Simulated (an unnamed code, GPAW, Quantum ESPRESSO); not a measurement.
# The valence band of W2C as photoemission sees it, part 7 of 8

Aim: the valence spectrum of W2C from He I to hard X-rays, and which orbitals make each feature.

unnamed code, Quantum ESPRESSO 7.5 and GPAW 26.7.0; DFT, PBE, plane-wave PAW, default files, scalar-relativistic (the session's first sound run).

So far. Step 5 (The same cell in Quantum ESPRESSO): The run ends at a pressure of -4.41 GPa, with forces up to 0.010 eV/Å. Step 8 (Quantum ESPRESSO: bands): Of the bands kept, 3 cross the Fermi level on this path.

### Step 9. The same cell in GPAW

This step: DFT, PBE, PAW datasets of GPAW, plane waves, scalar-relativistic (GPAW 26.7.0).

GPAW, with its own PAW datasets and plane waves, is a further check on the main run's cell.

run.py reads:

```python
import json
import numpy as np
from ase import Atoms
from ase.parallel import paropen
from gpaw import GPAW, PW, FermiDirac, Mixer, MixerDif, setup_paths

atoms = Atoms(['W', 'W', 'C'],
              cell=[[3.070046, 0.0, 0.0], [-1.535023, 2.658738, 0.0], [0.0, 0.0, 4.678428]],
              scaled_positions=[[0.666667, 0.333333, 0.253669], [0.333333, 0.666667, 0.746331], [0.0, 0.0, 0.0]],
              pbc=(True, True, True))
params = dict(mode=PW(500),
              xc='PBE',
              kpts={'size': (12, 12, 8), 'gamma': True},
              occupations=FermiDirac(0.05),
              nbands=-10,
              maxiter=200,
              txt='gs.txt')
atoms.calc = calc = GPAW(**params)
atoms.get_potential_energy()
ef = calc.get_fermi_level()
nk, ns = len(calc.get_ibz_k_points()), calc.get_number_of_spins()
out = dict(free=atoms.get_potential_energy(force_consistent=True), ef=ef, nel=calc.get_number_of_electrons(), cell=atoms.cell[:], frac=atoms.get_scaled_positions(wrap=False),
           eig=[[calc.get_eigenvalues(k, s) for k in range(nk)] for s in range(ns)], forces=atoms.get_forces(apply_constraint=False))
dense = calc.fixed_density(kpts={'size': (18, 18, 12), 'gamma': True}, txt='dos.txt')
out['eig_dense'] = [[dense.get_eigenvalues(k, s) for k in range(len(dense.get_ibz_k_points()))] for s in range(ns)]
dos = dense.dos(shift_fermi_level=False)
e = ef + np.arange(-30, 12, 0.05)
out['e'], out['dos'] = e - ef, dos.raw_dos(e, width=0.1)
kpts = [[0.0, 0.0, 0.0], [0.05, 0.0, 0.0], [0.1, 0.0, 0.0], [0.15, 0.0, 0.0], ..., [0.333333, 0.333333, 0.0]]  # list cut here
bands = calc.fixed_density(kpts=kpts, symmetry='off', txt='bands.txt', convergence={'bands': -2})
out['band_e'] = [[bands.get_eigenvalues(k, s) for k in range(len(kpts))] for s in range(ns)]
with paropen('out.json', 'w') as f:
    json.dump(out, f, default=lambda a: a.tolist())
```

Started as:

```console
OMP_NUM_THREADS=1 mpirun -n 2 gpaw python run.py > run.log
```

Numbers of over 12 decimals in the logs are rounded to 6 here.

Log:

```text
__  _  _
 | _ |_)|_||  |
 |__||  | ||/\| - 26.7.0

units:  Angstrom and eV
cores:  2
OpenMP: True

Versions:

Paths:

Git-hashes:

OMP_NUM_THREADS: 1

Environment variables:
  GPAW_CPUPY:          False
  GPAW_DEBUG:          False
  GPAW_MPI_BACKEND:    cgpaw
  GPAW_MPI_OPTIONS:    None
  GPAW_NO_C_EXTENSION: False
  GPAW_NO_GPU_MPI:     False
  GPAW_TRACE:          False
  GPAW_USE_GPUS:       False

Input parameters:
  mode=PW(ecut=500.0),
  kpts=MonkhorstPack(size=(12, 12, 8), gamma=True),
  maxiter=200,
  nbands=-10,
  occupations=Occupations(name='fermi-dirac', width=0.05, fixmagmom=False),
  xc=XC(name='PBE')

Diagonalizing LCAO Hamiltonian
Converting LCAO to pw mode

         W

            W

       C

Atoms  # Å, Bohr magnetons
|   | symbol |         x |        y |        z |    initial magnetic moments |
|---|--------|-----------|----------|----------|-----------------------------|
| 0 |      W |  1.535025 | 0.886245 | 1.186772 | ( 0.0000,  0.0000,  0.0000) |
| 1 |      W | -0.000002 | 1.772493 | 3.491656 | ( 0.0000,  0.0000,  0.0000) |
| 2 |      C |  0.000000 | 0.000000 | 0.000000 | ( 0.0000,  0.0000,  0.0000) |

Unit cell  # Å
| periodic |         x |        y |        z |  lengths |     angles |
|----------|-----------|----------|----------|----------|------------|
|      yes |  3.070046 | 0.000000 | 0.000000 | 3.070046 |  90.000000 |
|      yes | -1.535023 | 2.658738 | 0.000000 | 3.070046 |  90.000000 |
|      yes |  0.000000 | 0.000000 | 4.678428 | 4.678428 | 119.999998 |

Number of symmetries: 2
Symmetry operations  # r_c * U_cc + t_c -> r_c
|   | kind |            matrix            |
|---|------|------------------------------|
| 0 |  E   |  1, 0, 0,  0, 1, 0,  0, 0, 1 |
| 1 |  i   | -1, 0, 0,  0,-1, 0,  0, 0,-1 |

BZ-sampling:
  Number of BZ points: 1152
  Number of IBZ points: 580

  Monkhorst-Pack size: [12, 12, 8]
  Monkhorst-Pack shift: [0.041667, 0.041667, 0.0625]

K-points  # in reciprocal-cell coordinates
|     |                                coordinates |     weight |
|-----|--------------------------------------------|------------|
|   0 | ( -0.00000000,  -0.00000000,   0.00000000) | 0.00086806 |
|   1 | ( -0.00000000,  -0.00000000,   0.12500000) | 0.00173611 |
|   2 | ( -0.00000000,  -0.00000000,   0.25000000) | 0.00173611 |
|   3 | ( -0.00000000,  -0.00000000,   0.37500000) | 0.00173611 |
|   4 | ( -0.00000000,  -0.00000000,   0.50000000) | 0.00086806 |
|   5 | ( -0.00000000,   0.08333333,  -0.37500000) | 0.00173611 |
|   6 | ( -0.00000000,   0.08333333,  -0.25000000) | 0.00173611 |
|   7 | ( -0.00000000,   0.08333333,  -0.12500000) | 0.00173611 |
|   8 | ( -0.00000000,   0.08333333,   0.00000000) | 0.00173611 |
|   9 | ( -0.00000000,   0.08333333,   0.12500000) | 0.00173611 |
| ... |                                            |            |
| 579 | (  0.50000000,   0.50000000,   0.50000000) | 0.00086806 |

Plane wave coefficients: 1002
Cutoff: 500.0 eV

Spin-components: 1 (collinear spins)
Bands:           26
Projectors:      17
Spin-degeneracy: 2
Datatype:        complex128

  Storage: CPU
  Wave functions: 229_939_840 bytes (114_969_920 per core)
  Projectors: 203_408_320 bytes (101_704_160 per core)

Parallelization:
  kpt:    2
  domain: 1
  band:   1

Density:
  Valence electrons: 32.0
  Components: 1
  Grid points: [16 16 25]
  Charge: 0.0  # |e|

Potential:
  Grid points: [16 16 25]

species:
  W:
    name:    Tungsten
    Z:       74.0
    valence: 14
    core:    60
    charge:  0.0  # [|e|]
    file:    W.PBE.gz
    compensation charges:
      type: gauss
      rc: 0.40  # [Å]
      lmax: 2
    cutoffs:
      filter: 2.36  # [Å]
      core: 3.02  # [Å]
    projectors
    | kind |    occ | energy [eV] | rcut [Å] |
    |------|--------|-------------|----------|
    |   5s |  2.000 |     -78.830 |    1.344 |
    |   6s |  2.000 |      -5.697 |    1.344 |
    |   5p |  6.000 |     -43.233 |    1.355 |
    |   6p |  0.000 |      -1.367 |    1.355 |
    |   5d |  4.000 |      -4.494 |    1.228 |
    |    d |        |      22.717 |    1.228 |

    Using partial waves for W as LCAO basis

  C:
    name:    Carbon
    Z:       6.0
    valence: 4
    core:    2
    charge:  0.0  # [|e|]
    file:    C.PBE.gz
    compensation charges:
      type: gauss
      rc: 0.20  # [Å]
      lmax: 2
    cutoffs:
      filter: 1.14  # [Å]
      core: 1.14  # [Å]
    projectors
    | kind |    occ | energy [eV] | rcut [Å] |
    |------|--------|-------------|----------|
    |   2s |  2.000 |     -13.751 |    0.635 |
    |   2p |  2.000 |      -5.284 |    0.635 |
    |    s |        |      13.461 |    0.635 |
    |    p |        |      21.927 |    0.635 |
    |    d |        |       0.000 |    0.635 |

    Using partial waves for C as LCAO basis

Reference energy: -878570.971426  # eV

eigensolver:
  PPCG
  Converge bands: occupied
  niter=2

density mixing:
  MSR1-Mixer
  Pratt-step length: 0.05
  Maximum mixing coefficient: 0.75
  Old densities: 10
  SVD Regularization: 0.005
  Good broyden scale: 1.0
  Trust region scale: 1.0
  Backstep threshold: 4.0
  History deletion threshold: 6.0
  Fourier metric: weight=20.0, sigma=0.015

occupation numbers:
  Fermi-Dirac:
    width: 0.0500  # eV

poisson solver:
  ecut: 4000.0  # eV

xc functional:
  name: PBE with 2 nearest neighbor stencil

convergence criteria:
- Maximum [total energy] change in last 3 cyles: 0.0005 eV / valence electron
- Maximum integral of absolute [dens]ity change: 0.0001 electrons / valence electron
- Maximum integral of absolute [eigenst]ate change: 4e-08 eV^2 / valence electron
maximum number of iterations: 200

SCF iterations
|iter     |      energy | eigst |  dens |
|---------|-------------|-------|-------|
|iter:   1|  -34.145469 | +0.09 |       |
|iter:   2|  -33.559849 | -2.24 | -1.05 |
|iter:   3|  -32.249319 | -1.28 | -1.10 |
|iter:   4|  -32.257662 | -2.72 | -1.74 |
|iter:   5|  -32.265811 | -3.28 | -2.01 |
|iter:   6|  -32.266459c| -4.03 | -2.44 |
|iter:   7|  -32.266483c| -5.73 | -3.39 |
|iter:   8|  -32.266484c| -7.36 | -4.05c|
|iter:   9|  -32.266484c| -8.13c| -4.54c|

Converged in 9 steps
Energy contributions relative to reference atoms: (reference = -878570.971426)

Energy contributions:
  Kinetic:          17.249174
  Coulomb:         -20.885793
  Zero:              0.007740
  External:          0.000000
  Xc:              -28.631093
  Entropy:          -0.013027
  Spinorbit:         0.000000
  ----------------------------
  Free energy:     -32.272998
  Extrapolated:    -32.266484

dipole moment: (-3.046988, -5.277539, -9.286581)  # |e|*Ang

Fermi level: 14.528
Eigenvalues  # (at kpt = [-0.000, -0.000, 0.000])
| band index |      eig [eV] | occ [0-2] |
|------------|---------------|-----------|
|          0 |       -60.112 |     2.000 |
|        ... |               |           |
|         10 |         9.098 |     2.000 |
|         11 |         9.098 |     2.000 |
|         12 |        10.535 |     2.000 |
|         13 |        13.035 |     2.000 |
|         14 |        13.151 |     2.000 |
|         15 |        13.151 |     2.000 |
|         16 |        13.437 |     2.000 |
|         17 |        13.437 |     2.000 |
|         18 |        15.052 |     0.000 |
|         19 |        15.052 |     0.000 |
|         20 |        16.075 |     0.000 |
|         21 |        21.275 |     0.000 |
|         22 |        21.913 |     0.000 |
|         23 |        21.913 |     0.000 |
|         24 |        24.935 |     0.000 |
|         25 |        28.070 |     0.000 |

No gap
No difference between direct/indirect transitions

Forces  # eV/Ang
|        x |        y |        z |
|----------|----------|----------|
| -0.00002 |  0.00001 | -0.04462 |  # W    0
|  0.00002 | -0.00001 |  0.04462 |  # W    1
|  0.00000 |  0.00000 |  0.00000 |  # C    2

  Forces:   0.777  #

Max RSS: 1066.441  # MiB
```

Hardware: 2 MPI ranks of Arm Neoverse V1, shared host.

Numbers from this step:

```yaml
free_energy: -32.27 eV
fermi_energy: 14.53 eV
dos_at_the_fermi_level: 1.675 states/eV/cell
```

The electronic bands at the labelled points (eV, zero at the Fermi level; # counts the bands kept):

```
    point     #4     #5     #6     #7     #8     #9   #10   #11
        Γ  -3.99  -1.49  -1.38  -1.38  -1.09  -1.09  0.52  0.52
  halfway  -4.13  -3.38  -2.33  -1.06   0.16   0.18  2.26  2.27
        M  -5.44  -3.44  -1.78   1.35   2.21   2.55  3.00  3.15
  halfway  -4.86  -3.63  -2.58   1.00   1.48   2.30  2.68  2.88
        K  -4.28  -3.54  -3.54   0.91   0.91   2.21  2.24  2.24
  halfway  -4.00  -3.96  -2.53  -0.72   0.09   1.11  1.99  3.40
        Γ  -3.99  -1.49  -1.38  -1.38  -1.09  -1.09  0.52  0.52
  halfway  -3.79  -2.08  -1.93  -1.93  -0.32  -0.32  1.33  1.33
        A  -3.26  -2.82  -2.32  -2.32   1.01   1.01  1.60  1.60
  halfway  -4.00  -3.58  -2.73  -1.13   0.71   0.78  1.08  1.58
        L  -4.12  -2.66  -2.47  -0.49   0.24   1.98  2.53  2.81
  halfway  -3.39  -2.90  -2.10  -1.58   1.14   1.73  2.08  3.36
        H  -3.08  -2.77  -2.77  -0.47   0.48   0.48  3.33  3.33
  halfway  -3.56  -3.28  -3.03  -1.31   0.25   0.59  2.00  2.19
        A  -3.26  -2.82  -2.32  -2.32   1.01   1.01  1.60  1.60
jump to L  -4.12  -2.66  -2.47  -0.49   0.24   1.98  2.53  2.81
  halfway  -4.81  -3.16  -2.01   0.45   1.23   1.91  2.69  2.89
        M  -5.44  -3.44  -1.78   1.35   2.21   2.55  3.00  3.15
jump to H  -3.08  -2.77  -2.77  -0.47   0.48   0.48  3.33  3.33
  halfway  -3.75  -3.17  -3.17   0.76   0.85   0.85  2.50  2.50
        K  -4.28  -3.54  -3.54   0.91   0.91   2.21  2.24  2.24
```

The DOS has structure finer than the step of the table below, so its rows give means over 0.5 eV, whole bins alone (the curve runs from -15.7 to 7.9 eV). Peaks (eV: height): -12.80: 2.94, -7.70: 1.99, -5.80: 3.91, -3.70: 3.29, 0.50: 2.48, 1.80: 3.54, 2.50: 2.92.

The DOS by E, zero at the Fermi level; means over each step:

E (eV), DOS (states/eV/cell) and a bar:
```
    -15.0       0.00 
    -14.5       0.11 #
    -14.0       0.48 #####
    -13.5       0.81 ########
    -13.0       1.94 ###################
    -12.5       0.65 ######
    -12.0       0.00 
    -11.5       0.00 
    -11.0       0.00 
    -10.5       0.00 
    -10.0       0.00 
     -9.5       0.00 
     -9.0       0.07 #
     -8.5       0.66 ######
     -8.0       1.75 #################
     -7.5       1.43 ##############
     -7.0       0.83 ########
     -6.5       1.64 ################
     -6.0       3.12 ##############################
     -5.5       2.48 ########################
     -5.0       0.50 #####
     -4.5       0.95 #########
     -4.0       2.06 ####################
     -3.5       2.77 ###########################
     -3.0       2.29 ######################
     -2.5       2.19 #####################
     -2.0       1.45 ##############
     -1.5       1.02 ##########
     -1.0       1.05 ##########
     -0.5       1.13 ###########
      0.0       1.52 ###############
      0.5       2.13 #####################
      1.0       2.22 #####################
      1.5       2.91 ############################
      2.0       2.83 ###########################
      2.5       2.67 ##########################
      3.0       1.95 ###################
      3.5       1.31 #############
      4.0       1.74 #################
      4.5       1.50 ##############
      5.0       1.25 ############
      5.5       1.18 ###########
      6.0       1.29 ############
      6.5       1.45 ##############
      7.0       1.60 ###############
      7.5       1.35 #############
```

### Step 10. Cross-check between programs

Same cell, functional and SCF mesh; potentials, basis and cutoffs are each program's own. Levels count from each run's own zero.

| quantity | unnamed code | QE | GPAW |
| --- | --- | --- | --- |

[end of part 7 of 8]

[Logs are printed without paths, hosts, clocks, repeated set-up lines and the standing remarks that a program may print on its own settings, such as how far it seeks lower states.]

[Hosts, paths, dates, database ids (printed as entryN), source tags and the programs' standing remarks are cut or masked in the printed files.]

[Maps of the electrostatic potential energy from the unnamed code leave out the sawtooth potential of an applied field or a dipole correction, so their vacuum need not be flat; work functions include it.]

[Peak lists hold at most the 14 tallest peaks of each spectrum; further lines can be left out.]
